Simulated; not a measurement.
## TiNi (Pm-3m): following an unstable mode

Wanted: the energy along a soft mode of TiNi (Pm-3m) and the structure at the end.

Method: DFT PBEsol, scalar-relativistic, plane waves, PAW.

Report form: the programs' logs are mostly left out.

### 1. Starting point

The structure is cubic, space group Pm-3m (No. 221). Conventional cell: a = 2.970 Å, b = 2.970 Å, c = 2.970 Å, α = 90.00°, β = 90.00°, γ = 90.00°. Nearest to Ti lie 8 Ni at 2.57 Å. Ni has 8 Ti at 2.57 Å nearest. Farther neighbours are not listed.

### 2. Phonons on a q mesh

The cell comes from relaxations at this level that are not shown. Stability and thermal properties need the whole zone. Linear response on a 4×4×4 q mesh gives force constants as far as a supercell of that size would.

input.yaml

```yaml
crystal:
  lattice:
    - [2.9696097514, 0.0, 0.0]
    - [0.0, 2.9696097514, 0.0]
    - [0.0, 0.0, 2.9696097514]
  atoms:
    - { symbol: Ti, position: [0.5, 0.5, 0.5] }
    - { symbol: Ni, position: [0.0, 0.0, 0.0] }
kpoints:
  mp_grid: { grid: [12, 12, 12] }
hamiltonian:
  xc: pbesol
scf:
  occupations: { method: methfessel_paxton, width: 0.15 }
output:
  eigenvalues: true
phonons:
  method: dfpt
  qmesh: [4, 4, 4]
  temperatures: { t_max: 1000, t_step: 50 }
  qpath:
    path:
      - [[0.0, 0.0, 0.0], [0.0, 0.5, 0.0], [0.5, 0.5, 0.0], [0.0, 0.0, 0.0], [0.5, 0.5, 0.5], [0.0, 0.5, 0.0]]
      - [[0.5, 0.5, 0.5], [0.5, 0.5, 0.0]]
    npoints: 10
```

The run is started by

```console
$ dft run input.yaml --threads 4 --pin off --max-ram 7168MiB --backend cpu --events-out ev --progress --plain --runs-dir out
```

Elapsed: 3.5 min, on 4 threads of Arm Neoverse V2, shared host; peak memory 1.6 GiB.

This run has no spin polarisation, although Ni can carry a moment.

This step gave:

```yaml
volume_per_atom: 13.09 Å³
gap_on_the_k_mesh: 0 eV
sum_rule_residual_before_enforcement: 9.37e-5 eV/Å²
lowest_frequency_on_the_path: -93.07 cm⁻¹
point_group: m-3m
highest_frequency_on_the_path_or_at_a_solved_wavevector: 289.8 cm⁻¹
highest_optical_mode_at_the_zone_centre_no_lo_to_term: 214.9 cm⁻¹
lowest_optical_zone_centre_mode: 214.9 cm⁻¹
lowest_mode_on_the_q_mesh_acoustic_modes_at_gamma_apart: -93.07 cm⁻¹
```

Frequencies (cm⁻¹) solved at each irreducible wavevector; negative means imaginary. Frequencies by wavevector, by row:

| q in reciprocal lattice units | star | mode 1 | mode 2 | mode 3 | mode 4 | mode 5 | mode 6 |
| --- | --- | --- | --- | --- | --- | --- | --- |
| 0 0 0 | 1 | 0 | 0 | 0 | 214.9 | 214.9 | 214.9 |
| 0 0 0.25 | 6 | 67.8 | 67.8 | 105.4 | 199.4 | 199.4 | 213.2 |
| 0 0 -0.5 | 3 | 93.4 | 132.8 | 132.8 | 164.1 | 164.1 | 289.8 |
| 0 0.25 0.25 | 12 | -31.9 | 80.8 | 94 | 181 | 212.8 | 221.1 |
| 0 0.25 -0.5 | 12 | -55.8 | 59.1 | 124.6 | 156.5 | 221 | 281.6 |
| 0 -0.5 -0.5 | 3 | -93.1 | -93.1 | 110.3 | 151.3 | 268.7 | 268.7 |
| 0.25 0.25 0.25 | 8 | -59.8 | 53.4 | 53.4 | 211.5 | 211.5 | 217.5 |
| 0.25 0.25 -0.5 | 12 | -76.8 | 50.9 | 106.1 | 193.6 | 210.4 | 273.6 |
| 0.25 -0.5 -0.5 | 6 | -39.4 | -39.4 | 94.9 | 182.8 | 266.8 | 266.8 |
| -0.5 -0.5 -0.5 | 1 | 54.2 | 54.2 | 54.2 | 262.3 | 262.3 | 262.3 |

Interpolated from a 4×4×4 q mesh. Phonon branches along the path, in cm⁻¹:

```
    point  branch 1  branch 2  branch 3  branch 4  branch 5  branch 6
        Γ         0         0         0       215       215       215
  halfway        68        68       105       199       199       213
        X        93       133       133       164       164       290
  halfway       -56        59       125       156       221       282
        M       -93       -93       110       151       269       269
  halfway       -32        81        94       181       213       221
        Γ         0         0         0       215       215       215
  halfway       -60        53        53       212       212       218
        R        54        54        54       262       262       262
  halfway       -77        51       106       194       210       274
        X        93       133       133       164       164       290
jump to R        54        54        54       262       262       262
  halfway       -39       -39        95       183       267       267
        M       -93       -93       110       151       269       269
```

Symmetry leaves 10 wavevectors to solve. The lowest mode among them, the acoustic zeros apart, lies at q = (0, -0.5, -0.5) and is imaginary, 93.1i cm⁻¹, so the energy falls along it.

### 3. The mode frozen in, largest atomic shift 0 Å

The mode followed lies at q = (0.25, 0.25, -0.5) with frequency 76.8i cm⁻¹, one of the unstable modes though not the softest. At small amplitude the distorted cell has space group no. 63 by a symmetry search on the positions. The undistorted cell that holds it gives the zero of energy on the same k mesh.

System of this step: TiNi. The structure is cubic, space group Pm-3m (No. 221). The conventional cell has a = 2.970 Å, b = 2.970 Å, c = 2.970 Å, α = 90.00°, β = 90.00°, γ = 90.00°. Nearest to Ti lie 8 Ni at 2.57 Å. Nearest to Ni lie 8 Ti at 2.57 Å. Farther neighbours are not listed.

input.yaml

```yaml
crystal:
  lattice:
    - [-2.9696097514, 2.9696097514, 0.0]
    - [-2.9696097514, -2.9696097514, -2.9696097514]
    - [-2.9696097514, -2.9696097514, 2.9696097514]
  atoms:
    - { symbol: Ti, position: [0.5, 0.25, 0.75] }
    - { symbol: Ti, position: [0.0, 0.0, 0.5] }
    - { symbol: Ti, position: [0.5, 0.75, 0.25] }
    - { symbol: Ti, position: [0.0, 0.5, 0.0] }
    - { symbol: Ni, position: [0.0, 0.0, 0.0] }
    - { symbol: Ni, position: [0.5, 0.75, 0.75] }
    - { symbol: Ni, position: [0.0, 0.5, 0.5] }
    - { symbol: Ni, position: [0.5, 0.25, 0.25] }
kpoints:
  mp_grid: { grid: [8, 8, 8] }
hamiltonian:
  xc: pbesol
scf:
  occupations: { method: methfessel_paxton, width: 0.15 }
output:
  forces: true
  stress: true
  eigenvalues: true
```

It took 13 s on 4 threads; peak memory 0.88 GiB; 49 s of CPU time.

Numbers from this step:

```
pressure                         : 0.07799 GPa
energy from the undistorted cell : 0 meV/atom
```

The run ends at a pressure of 0.08 GPa.

### 4. The mode frozen in, largest atomic shift 0.14 Å

The atoms are moved along the unstable eigenvector, the largest shift by 0.14 Å, with the cell fixed.

input.yaml, the sections that differ from step 3:

```yaml
crystal:
  lattice:
    - [-2.9696097514, 2.9696097514, 0.0]
    - [-2.9696097514, -2.9696097514, -2.9696097514]
    - [-2.9696097514, -2.9696097514, 2.9696097514]
  atoms:
    - { symbol: Ti, position: [0.5, 0.2422619865, 0.7422619865] }
    - { symbol: Ti, position: [0.0, 0.0077380135, 0.5077380135] }
    - { symbol: Ti, position: [0.5, 0.7577380135, 0.2577380135] }
    - { symbol: Ti, position: [0.0, 0.4922619865, -0.0077380135] }
    - { symbol: Ni, position: [0.0, -0.0235721209, 0.0235721209] }
    - { symbol: Ni, position: [0.5, 0.7264278791, 0.7735721209] }
    - { symbol: Ni, position: [0.0, 0.5235721209, 0.4764278791] }
    - { symbol: Ni, position: [0.5, 0.2735721209, 0.2264278791] }
# kpoints, hamiltonian, scf, output: as in step 3
```

Run time: 10 s. Hardware: 4 threads; peak memory 0.89 GiB.

This step gave:

* pressure: 0.3293 GPa
* energy from the undistorted cell: -3.061 meV/atom

The energy, extrapolated to zero smearing, is -3.06 meV/atom against the undistorted cell.

The run ends at a pressure of 0.33 GPa, with forces up to 0.11 eV/Å.

### 5. Energy along the mode, all amplitudes (two of the runs are shown above)

An imaginary frequency means negative curvature, so the energy should fall and then rise again as anharmonic terms take over.

Numbers from this step:

```
depth at the lowest point sampled  : 3.061 meV/atom
largest atomic shift at that point : 0.14 Å
```

Energy from the parent against largest atomic shift:

```
largest atomic shift (Å)  energy from the parent (meV/atom)
                  0.0000                                  0
                  0.0400                             -0.516
                  0.0800                              -1.78
                  0.1400                              -3.06
                  0.2200                               4.08
```

Displacement at unit largest shift by atom:

```csv
atom,x (Å),y (Å),z (Å),size
Ti1,0.33,0.33,0.00,0.46
Ti2,-0.33,-0.33,0.00,0.46
Ti3,-0.33,-0.33,0.00,0.46
Ti4,0.33,0.33,0.00,0.46
Ni5,0.00,0.00,1.00,1.00
Ni6,0.00,0.00,1.00,1.00
Ni7,0.00,0.00,-1.00,1.00
Ni8,0.00,0.00,-1.00,1.00
```

The lowest of the steps tried is at 0.14 Å, 3.06 meV/atom below the parent; the bottom of the well need not coincide with a step.

### 6. Relaxation from the frozen mode

Starting from the lowest point found, all atoms and the cell are let go, so that strain and other modes of the same symmetry can join in.

input.yaml, as its differences from that of step 4:

```diff
@@ -24 +24,6 @@
   eigenvalues: true
+relax:
+  adjacent_minimum: "off"
+  f_tol: 0.002
+  max_steps: 120
+  cell: { stress_tol: 0.03 }
```

Run time: 2.3 min. Hardware: 4 threads; peak memory 0.93 GiB.

Step by step:

```
step  energy less that of the first step (eV)  largest force component (eV/Å)  pressure (GPa)  volume (Å³)
   1                                   0.0000                          0.0701            0.33       104.75
   2                                  -0.0451                          0.0892           -0.11       104.91
   3                                  -0.1308                          0.1741            0.61       104.07
   4                                  -0.1261                          0.2736           -1.31       105.09
   5                                  -0.1471                          0.0272           -0.10       104.46
   6                                  -0.1509                          0.0085           -0.01       104.49
   7                                  -0.1510                          0.0022            0.00       104.47
   8                                  -0.1510                          0.0007            0.00       104.47
  9*                                  -0.1521                          0.0011            0.05       104.47
  10                                  -0.1521                          0.0001            0.00       104.49
 11*                                  -0.1521                          0.0001            0.00       104.49
```

Relaxation steps marked * repeat the geometry before them on a plane-wave basis chosen anew for their cell, so energy and pressure can jump there. Relaxation step 4 was tried and not accepted.

The run keeps the 8 symmetry operations that it works with, so distortions that break them were not tested.

```
conventional cell, symmetrised  before  after  change
                         a (Å)   5.939  6.250  +5.2 %
                         b (Å)   8.399  8.081  -3.8 %
                         c (Å)   4.200  4.138  -1.5 %
              volume (Å³/atom)   13.09  13.06  -0.2 %
```

The atoms that moved most (Å, as changes of fractional coordinates times the final cell):

```
atom      dx      dy      dz  length
 Ti3  -0.078  -0.078   0.000   0.111
 Ti4   0.078   0.078   0.000   0.111
 Ni6  -0.055  -0.055   0.075   0.108
 Ni5   0.055   0.055   0.075   0.108
 Ni7   0.055   0.055  -0.075   0.108
 Ni8  -0.055  -0.055  -0.075   0.108
 Ti1   0.037   0.037   0.000   0.052
 Ti2  -0.037  -0.037   0.000   0.052
```

This step gave:

* pressure: -7.89e-4 GPa
* volume per atom: 13.06 Å³

The distorted start has space group Cmcm; the relaxation ends in Cmcm.

### 7. The new phase in its own primitive cell

The relaxed structure is symmetrised, reduced to its primitive cell and relaxed tightly, as its phonons need.

input.yaml

```yaml
crystal:
  lattice:
    - [3.1248271425, -4.040667661, 0.0]
    - [3.1248271425, 4.040667661, 0.0]
    - [0.0, 0.0, 4.1378805094]
  atoms:
    - { symbol: Ti, position: [0.8891989982, 0.1108010018, 0.25] }
    - { symbol: Ti, position: [0.1108010018, 0.8891989982, 0.75] }
    - { symbol: Ti, position: [0.3535716444, 0.6464283556, 0.25] }
    - { symbol: Ti, position: [0.6464283556, 0.3535716444, 0.75] }
    - { symbol: Ni, position: [0.5991938763, 0.8297764493, 0.75] }
    - { symbol: Ni, position: [0.8297764493, 0.5991938763, 0.25] }
    - { symbol: Ni, position: [0.1702235507, 0.4008061237, 0.75] }
    - { symbol: Ni, position: [0.4008061237, 0.1702235507, 0.25] }
kpoints:
  mp_grid: { grid: [8, 8, 8] }
hamiltonian:
  xc: pbesol
scf:
  occupations: { method: methfessel_paxton, width: 0.15 }
output:
  forces: true
  stress: true
  eigenvalues: true
relax:
  adjacent_minimum: "off"
  f_tol: 0.001
  max_steps: 60
  cell: { stress_tol: 0.01 }
```

It took 24 s on 4 threads; peak memory 0.91 GiB; 93 s of CPU time.

Little changed from the start: no atom moved by 0.005 Å and no cell edge by 0.1 %.

This step gave:

* pressure: -7.93e-4 GPa

The largest force component left is 0.14 meV/Å and the pressure is -0.001 GPa, within the tolerances set. The cell now holds 13.06 Å³/atom.

### 8. Modes of the new phase, k-mesh 8×8×8

A relaxed structure may still be a saddle point, so its zone-centre modes are computed. No field response is asked, since the mesh shows no gap.

input.yaml, as its differences from that of step 7:

```diff
@@ -21,9 +21,4 @@
 output:
-  forces: true
-  stress: true
   eigenvalues: true
-relax:
-  adjacent_minimum: "off"
-  f_tol: 0.001
-  max_steps: 60
-  cell: { stress_tol: 0.01 }
+phonons:
+  method: dfpt
```

Wall time 11 min (4 threads); peak memory 4.2 GiB.

The run was cut off at the time limit after its SCF cycle had converged; no result of it is taken.

The program's message: “Warning: RAYON”

### 9. The phases reached

The phases reached along the modes that were followed are set side by side.

Energies are those of the first relaxation, on the mesh of the frozen mode; space group, volume and gap are those of the last relaxation. Phases, by row:

| mode frozen in | space group | energy from parent (meV/atom) | volume (Å³/atom) | gap on mesh (eV) | lowest zone-centre optical mode (cm⁻¹) | largest shift (Å) |
| --- | --- | --- | --- | --- | --- | --- |
| parent | Pm-3m | 0 | 13.09 | 0 | – | – |
| q = (0, -0.5, -0.5), 93i cm⁻¹ | Pmma | -36.67 | 12.98 | 0 | 116.4 | 0.315 |
| q = (0, -0.5, -0.5), 93i cm⁻¹ | Cmmm | -19.65 | 13.07 | 0 | 80.4 | 0.225 |
| q = (0, -0.5, -0.5), 93i cm⁻¹ | Pmma | -36.67 | 12.98 | 0 | 116.4 | 0.315 |
| q = (0.25, 0.25, -0.5), 77i cm⁻¹ | Cmcm | -22.05 | 13.06 | 0 | – | 0.235 |

### 10. What came out

| Property | Result |
| --- | --- |
| unstable mode of the parent | q = (0.25, 0.25, -0.5), 77i cm⁻¹ |
| depth at the lowest point sampled | 3.06 meV/atom |
| largest atomic shift at that point | 0.14 Å |
| space group reached (within 0.01 Å) | Cmcm |
| energy gained over the parent (first relaxation, on the mesh of the frozen mode) | 22.0 meV/atom |
| volume per atom, phase reached | 13.1 Å³ |

What this shows: Along this mode the structure falls into Cmcm, 22.0 meV/atom below the parent. At the parent's cell the well is 3.061 meV/atom deep on the steps tried, with its lowest point at a shift of 0.14 Å. Relaxing atoms and cell changes the gain by +18.98 meV/atom against the lowest step (energies at zero smearing). Most of the total comes from this relaxation. The modes of the phase reached were not computed on this path. Of the 4 patterns followed to their end from this parent, this one ends 14.6 meV/atom above the lowest, Pmma. Each path keeps the symmetry of its pattern, so a lower phase may lie along a pattern not tried. With no gap, or one that is small against the smearing, the frequencies hang on the k mesh and the smearing, most of all near Kohn anomalies. The phonon runs are without spin polarisation, although Ni often carries a moment.

[Logs are printed without paths, hosts, clocks, repeated set-up lines and the standing remarks that a program may print on its own settings, such as how far it seeks lower states.]

[Hosts, paths, dates, database ids (printed as entryN), source tags and the programs' standing remarks are cut or masked in the printed files.]
